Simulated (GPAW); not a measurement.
# Na K ELNES/XANES of Na (C2/m) from DFT, part 3 of 3

How do site, polarisation and core hole shape the Na K edge of Na (C2/m)?

GPAW 26.7.0; X-ray absorption from dipole matrix elements to empty bands, plane-wave PAW LDA.

So far. Step 6 (Spectrum with XCH, Na atom 1): Main maxima below 24 eV (height): 0.8 eV (1.13), 2.1 eV (1.25), 5.6 eV (1.22), 7.3 eV (1.35) and 11.7 eV (1.26).  Step 6 (Spectrum with XCH, Na atom 1): The total-energy difference is 1075.78 eV. One term is added: -11.92 eV, since the hole is spin-paired here and a spin-polarised one costs that much less in the free atom (computed apart). The photon energy is then 1063.86 eV. The tabulated edge of the element is 1070.8 eV.

This is not the structure that Na takes at ambient pressure and room temperature (bcc); it is a model or a phase of other conditions.

### Step 7. Spectrum with XCH, Na atom 3

The holes are 7.4 Å apart. The excited electron is kept in the cell, where it fills the lowest empty states and screens the hole. After the field has converged, empty bands are computed with the density fixed and the dipole matrix elements are summed.

xas.py

```python
import numpy as np
from ase import Atoms
from ase.parallel import parprint, paropen
from gpaw import GPAW, PW, FermiDirac, Mixer, MixerDif, setup_paths
from gpaw.test import gen
setup_paths.insert(0, '.')
gen('Na', name='fch1s', xcname='LDA', corehole=(1, 0, 1), write_xml=True)
from gpaw.mpi import world
world.barrier()

atoms = Atoms('Na12',
    cell=[[6.39330409, 3.71310406, 0],
     [-6.39330409, 3.71310406, 0],
     [4.21885225, 0, 9.36485116]],
    scaled_positions=[[0.2221305, 0.7778695, 0.333324],
     [0.2221305, 0.2778695, 0.333324],
     [0.7221305, 0.7778695, 0.333324],
     [0.7221305, 0.2778695, 0.333324],
     [0.7778695, 0.2221305, 0.666676],
     [0.7778695, 0.7221305, 0.666676],
     [0.2778695, 0.2221305, 0.666676],
     [0.2778695, 0.7221305, 0.666676],
     [0, 0, 0],
     [0, 0.5, 0],
     [0.5, 0, 0],
     [0.5, 0.5, 0]],
    pbc=True)
atoms.calc = calc = GPAW(legacy_gpaw=True, mode=PW(500), xc='LDA', setups={8: 'fch1s'},
    kpts={'size': (4, 4, 3), 'gamma': True}, occupations=FermiDirac(0.1),
    charge=-1, mixer=Mixer(0.1, 5, 50), maxiter=150,
    convergence={'density': 0.0001}, txt='scf.txt')
energy = atoms.get_potential_energy() + calc.get_reference_energy()
ef = calc.get_fermi_level()
out = dict(energy=energy, fermi=ef, forces=atoms.get_forces().tolist())
parprint(f'all-electron energy {energy:.4f} eV, Fermi level {ef:.4f} eV')
ev = np.array([[calc.get_eigenvalues(k, s) for k in range(len(calc.get_ibz_k_points()))] for s in range(calc.get_number_of_spins())])
out['homo'], out['lumo'], out['counts'] = ev[ev < ef].max(), ev[ev > ef].min(), sorted(set((ev < ef).sum((0, 2)).tolist()))
out['filled'] = (ev[:, 0] < ef).sum(1).tolist()

from ase.units import Ha
from gpaw.xas import dipole_matrix_elements
nb = int(calc.get_number_of_electrons() / 2) + 266
top, nb = nb, nb + 8 + nb // 12
nscf = calc.fixed_density(kpts={'size': (5, 5, 4), 'gamma': True}, nbands=nb,
    convergence={'bands': top, 'eigenstates': 1e-5}, maxiter=60, txt='nscf.txt')
cell = atoms.cell.array
ops = [cell.T @ U.T @ np.linalg.inv(cell.T) for U in nscf.wfs.kd.symmetry.op_scc]
E = np.arange(-6, 34, 0.1)
fwhm = np.interp(E, [4, 25], [0.9, 3.5])
Y, X, zero, highest = 0, 0, 1e9, 1e9
for spin in range(nscf.get_number_of_spins()):
    wfs = nscf.wfs
    A = dipole_matrix_elements(wfs.setups[8])
    eps = np.zeros((wfs.kd.nibzkpts, nb))
    d = np.zeros((3, A.shape[1], wfs.kd.nibzkpts, nb), complex)
    for kpt in wfs.kpt_u:
        if kpt.s == spin and 8 in kpt.P_ani:
            eps[kpt.k] = kpt.eps_n * Ha
            d[:, :, kpt.k] = (kpt.weight * wfs.nspins / 2) ** 0.5 * np.inner(A, kpt.P_ani[8])
    world.sum(eps)
    world.sum(d)
    T = np.einsum('amkn,bmkn->abkn', d, d.conj()).real
    T = sum(np.einsum('ai,ijkn,bj->abkn', R, T, R) for R in ops) / len(ops)
    empty = eps > ef
    zero, highest = min(zero, eps[empty].min()), min(highest, eps[:, top - 1].min())
    lines = [(eps, T, empty)] if spin == 0 else lines + [(eps, T, empty)]
for eps, T, empty in lines:
    f = np.einsum('aakn->akn', T).reshape(3, -1)
    x = eps.ravel() - zero
    w = np.interp(x, E, fwhm) / 2.35482
    g = np.exp(-0.5 * ((E[:, None] - x) / w) ** 2) / (w * (2 * np.pi) ** 0.5)
    Y = Y + (f * empty.ravel()) @ g.T
    X = X + (f * ~empty.ravel()) @ g.T
out.update(E=E.round(2).tolist(), xas=Y.tolist(), xes=X.tolist(), zero=zero, valid=highest - zero, nk=len(eps), nb=nb)
for i in range(0, len(E), 10):
    parprint(f'{E[i]:7.2f}', *(f'{v:10.3e}' for v in Y[:, i]))
import json
with paropen('out.json', 'w') as f:
    json.dump(out, f)
```

Launch:

```console
OMP_NUM_THREADS=1 mpirun -n 4 gpaw python xas.py
```

Numbers of over 12 decimals in the logs are rounded to 6 here.

Output:

```text
Input parameters:
  charge: -1
  convergence: {density: 0.0001}
  kpts: {gamma: True,
         size: (4, 4, 3)}
  maxiter: 150
  mixer: {backend: pulay,
          beta: 0.1,
          method: separate,
          nmaxold: 5,
          weight: 50}
  mode: {ecut: 500.0,
         name: pw}
  occupations: {fixmagmom: False,
                name: fermi-dirac,
                width: 0.1}
  setups: {8: fch1s}

Initialize ...

[...]
*d    :     0.000000
--------------------------------

Diagonalizing with gridspacing h=0.050

state   all-electron     PAW
-------------------------------
3s:      -0.412699    -0.412767
2p:      -2.078988    -2.079210
*d:                   -0.106617
*f:                   -0.023408
-------------------------------
all-electron energy -51726.2178 eV, Fermi level 0.1167 eV
[...]
32.00  6.298e-06  6.307e-06  5.295e-06
  33.00  6.312e-06  6.345e-06  5.206e-06
[key lines of the parts left out:]
Converged after 13 iterations.
Dipole moment: (-0.000000, 0.000000, -0.000000) |e|*Ang
Free energy:    -25.526478
Fermi level: 0.11665
```

It took 17 min on 4 MPI ranks of Arm Neoverse V2, shared host; peak memory 1.2 GiB; 68 min of CPU time.

The Na K spectrum, Na atom 3, excited-electron core hole (neutral cell) (energy from the lowest empty level; intensity scaled to a mean of 1 over the first 20 eV; polarised curves are means over the symmetry-equivalent atoms):

```csv
E (eV),isotropic,ε ∥ x,ε ∥ z
-2.0,0.00,0.00,0.00
-1.5,0.00,0.00,0.00
-1.0,0.00,0.00,0.00
-0.5,0.08,0.08,0.08
0.0,0.46,0.45,0.51
0.5,1.01,1.01,1.00
1.0,1.12,1.16,1.06
1.5,1.09,1.09,1.08
2.0,1.23,1.33,1.04
2.5,1.11,1.09,1.16
3.0,0.95,0.89,1.07
3.5,1.00,0.98,1.03
4.0,1.12,1.07,1.23
4.5,1.10,1.03,1.23
5.0,1.15,1.14,1.15
5.5,1.12,1.15,1.05
6.0,1.09,1.14,1.00
6.5,1.20,1.25,1.08
7.0,1.35,1.41,1.23
7.5,1.36,1.37,1.36
8.0,1.24,1.18,1.38
8.5,1.15,1.05,1.36
9.0,1.15,1.05,1.34
9.5,1.17,1.11,1.28
10.0,1.17,1.16,1.18
10.5,1.18,1.20,1.12
11.0,1.21,1.24,1.13
11.5,1.24,1.27,1.17
12.0,1.23,1.27,1.16
12.5,1.17,1.21,1.10
13.0,1.08,1.12,1.03
13.5,1.02,1.05,0.97
14.0,0.98,1.02,0.91
14.5,0.94,0.98,0.86
15.0,0.89,0.93,0.83
15.5,0.83,0.85,0.80
16.0,0.76,0.76,0.77
16.5,0.71,0.70,0.73
17.0,0.65,0.64,0.69
17.5,0.60,0.59,0.63
18.0,0.55,0.54,0.58
18.5,0.51,0.50,0.53
19.0,0.48,0.47,0.49
19.5,0.47,0.46,0.47
20.0,0.47,0.47,0.47
20.5,0.50,0.49,0.50
21.0,0.54,0.53,0.54
21.5,0.59,0.58,0.60
22.0,0.65,0.64,0.67
22.5,0.71,0.69,0.73
23.0,0.75,0.74,0.77
23.5,0.78,0.77,0.80
24.0,0.80,0.79,0.81
24.5,0.80,0.79,0.81
25.0,0.79,0.79,0.80
25.5,0.79,0.78,0.80
26.0,0.78,0.77,0.80
26.5,0.77,0.75,0.80
27.0,0.75,0.73,0.80
27.5,0.73,0.70,0.79
28.0,0.71,0.67,0.77
28.5,0.68,0.65,0.75
29.0,0.65,0.62,0.71
29.5,0.63,0.60,0.67
30.0,0.60,0.59,0.62
30.5,0.58,0.58,0.58
31.0,0.57,0.58,0.54
31.5,0.56,0.58,0.51
32.0,0.55,0.58,0.49
```

Main maxima below 24 eV (height): 0.8 eV (1.14), 2.0 eV (1.23), 5.1 eV (1.15), 7.3 eV (1.38) and 11.7 eV (1.24). 

The total-energy difference is 1075.78 eV. With the free-atom term of -11.92 eV for this edge, the photon energy is 1063.86 eV.

### Step 8. What the core hole does

Both curves are counted from their own zero, so only the shift of weight within the empty states shows.

```csv
E (eV),no hole,XCH
-2.0,0.00,0.00
-1.0,0.00,0.00
0.0,0.26,0.46
1.0,0.71,1.11
2.0,0.74,1.25
3.0,0.76,0.97
4.0,0.81,1.06
5.0,0.81,1.13
6.0,0.91,1.20
7.0,0.99,1.32
8.0,1.13,1.21
9.0,1.10,1.14
10.0,1.10,1.17
11.0,1.15,1.21
12.0,1.34,1.25
13.0,1.42,1.11
14.0,1.39,0.99
15.0,1.33,0.88
16.0,1.20,0.75
17.0,1.03,0.63
18.0,0.86,0.54
19.0,0.70,0.48
20.0,0.58,0.48
21.0,0.55,0.55
22.0,0.62,0.67
23.0,0.73,0.76
24.0,0.83,0.81
25.0,0.88,0.80
26.0,0.91,0.77
27.0,0.91,0.73
28.0,0.88,0.68
29.0,0.85,0.64
30.0,0.81,0.60
31.0,0.77,0.59
32.0,0.75,0.58
```

With each curve scaled to its own mean, the area from −2 to 6 eV with the hole is 6.6 against 4.5, and the centre of weight from −1 to 20 eV moves by -1.6 eV: the hole pulls the absorber's empty states down.

### Step 9. The sites side by side

```csv
atom,surroundings,onset shift (eV),energy of the highest intensity below 16 eV
1,"4 Na at 3.70 Å, 2 Na at 3.71 Å, 3 Na at 3.77 Å and 3 Na at 3.79 Å (anticuboctahedral, as in hcp, site symmetry m)",+0.00,7.3
3,"4 Na at 3.70 Å, 2 Na at 3.71 Å and 6 Na at 3.78 Å (distorted cuboctahedral, site symmetry 2/m)",+0.00,7.3
```

On one energy scale, from the first site's zero:

```csv
E (eV),atom 1,atom 3
-2.0,0.00,0.00
-1.0,0.00,0.00
0.0,0.46,0.46
1.0,1.11,1.12
2.0,1.25,1.23
3.0,0.97,0.95
4.0,1.06,1.12
5.0,1.13,1.15
6.0,1.20,1.09
7.0,1.32,1.35
8.0,1.21,1.24
9.0,1.14,1.15
10.0,1.17,1.17
11.0,1.21,1.21
12.0,1.25,1.23
13.0,1.11,1.08
14.0,0.99,0.98
15.0,0.88,0.89
16.0,0.75,0.76
17.0,0.63,0.65
18.0,0.54,0.55
19.0,0.48,0.48
20.0,0.48,0.47
21.0,0.55,0.54
22.0,0.67,0.65
23.0,0.76,0.75
24.0,0.81,0.80
25.0,0.80,0.79
26.0,0.77,0.78
27.0,0.73,0.75
28.0,0.68,0.71
29.0,0.64,0.65
30.0,0.60,0.60
31.0,0.59,0.57
32.0,0.58,0.55
```

### Step 10. What came out

```
absorber and edge                               : Na K, atom 1 of the ground-state input (counted from 1)
surroundings                                    : 4 Na at 3.70 Å, 2 Na at 3.71 Å, 3 Na at 3.77 Å and 3 Na at 3.79 Å (anticuboctahedral, as in hcp, site symmetry m)
highest intensity below 16 eV                   : 7.3 eV above the zero, height 1.35
photon energy of the zero, with the added terms : 1063.9 eV (raw 1075.8 eV; LDA puts this hole about 6 eV below PBE, itself good to a few eV)
```

In words: The Na K edge of atom 1, with 4 Na at 3.70 Å, 2 Na at 3.71 Å, 3 Na at 3.77 Å and 3 Na at 3.79 Å (anticuboctahedral, as in hcp, site symmetry m), has its highest intensity of the first 16 eV at 7.3 eV above the zero, near 1071 eV in photon energy (LDA puts this hole about 6 eV below PBE, itself good to a few eV), 1.3 times the mean level of the first 20 eV (Gaussian full width 0.9 eV up to 4 eV, rising linearly to 3.5 eV at 25 eV). The Na K spectra of the 2 sites differ in shape by up to 3 % r.m.s. after the best shift, and their zeros spread over 0.00 eV. With each curve scaled to its own mean, the area from −2 to 6 eV with the hole is 6.6 against 4.5, and the centre of weight from −1 to 20 eV moves by -1.6 eV: the hole pulls the absorber's empty states down. The structure is a computed Materials Project entry and may be a hypothetical form.

[Banner, clock and machine lines of the logs are left out without a mark of their own.]

[Logs are printed without paths, hosts, clocks, repeated set-up lines and the standing remarks that a program may print on its own settings, such as how far it seeks lower states.]

[Hosts, paths, dates, database ids (printed as entryN), source tags and the programs' standing remarks are cut or masked in the printed files.]

[Lists of maxima count a maximum above −3 eV only where it reaches 4 % of the highest in the window and stands out from its surroundings by 2 % of it (1.5 % where it reaches 55 %); shoulders and weaker maxima are passed over, and of the rest the first, up to two pre-edge ones and the few strongest are named.]
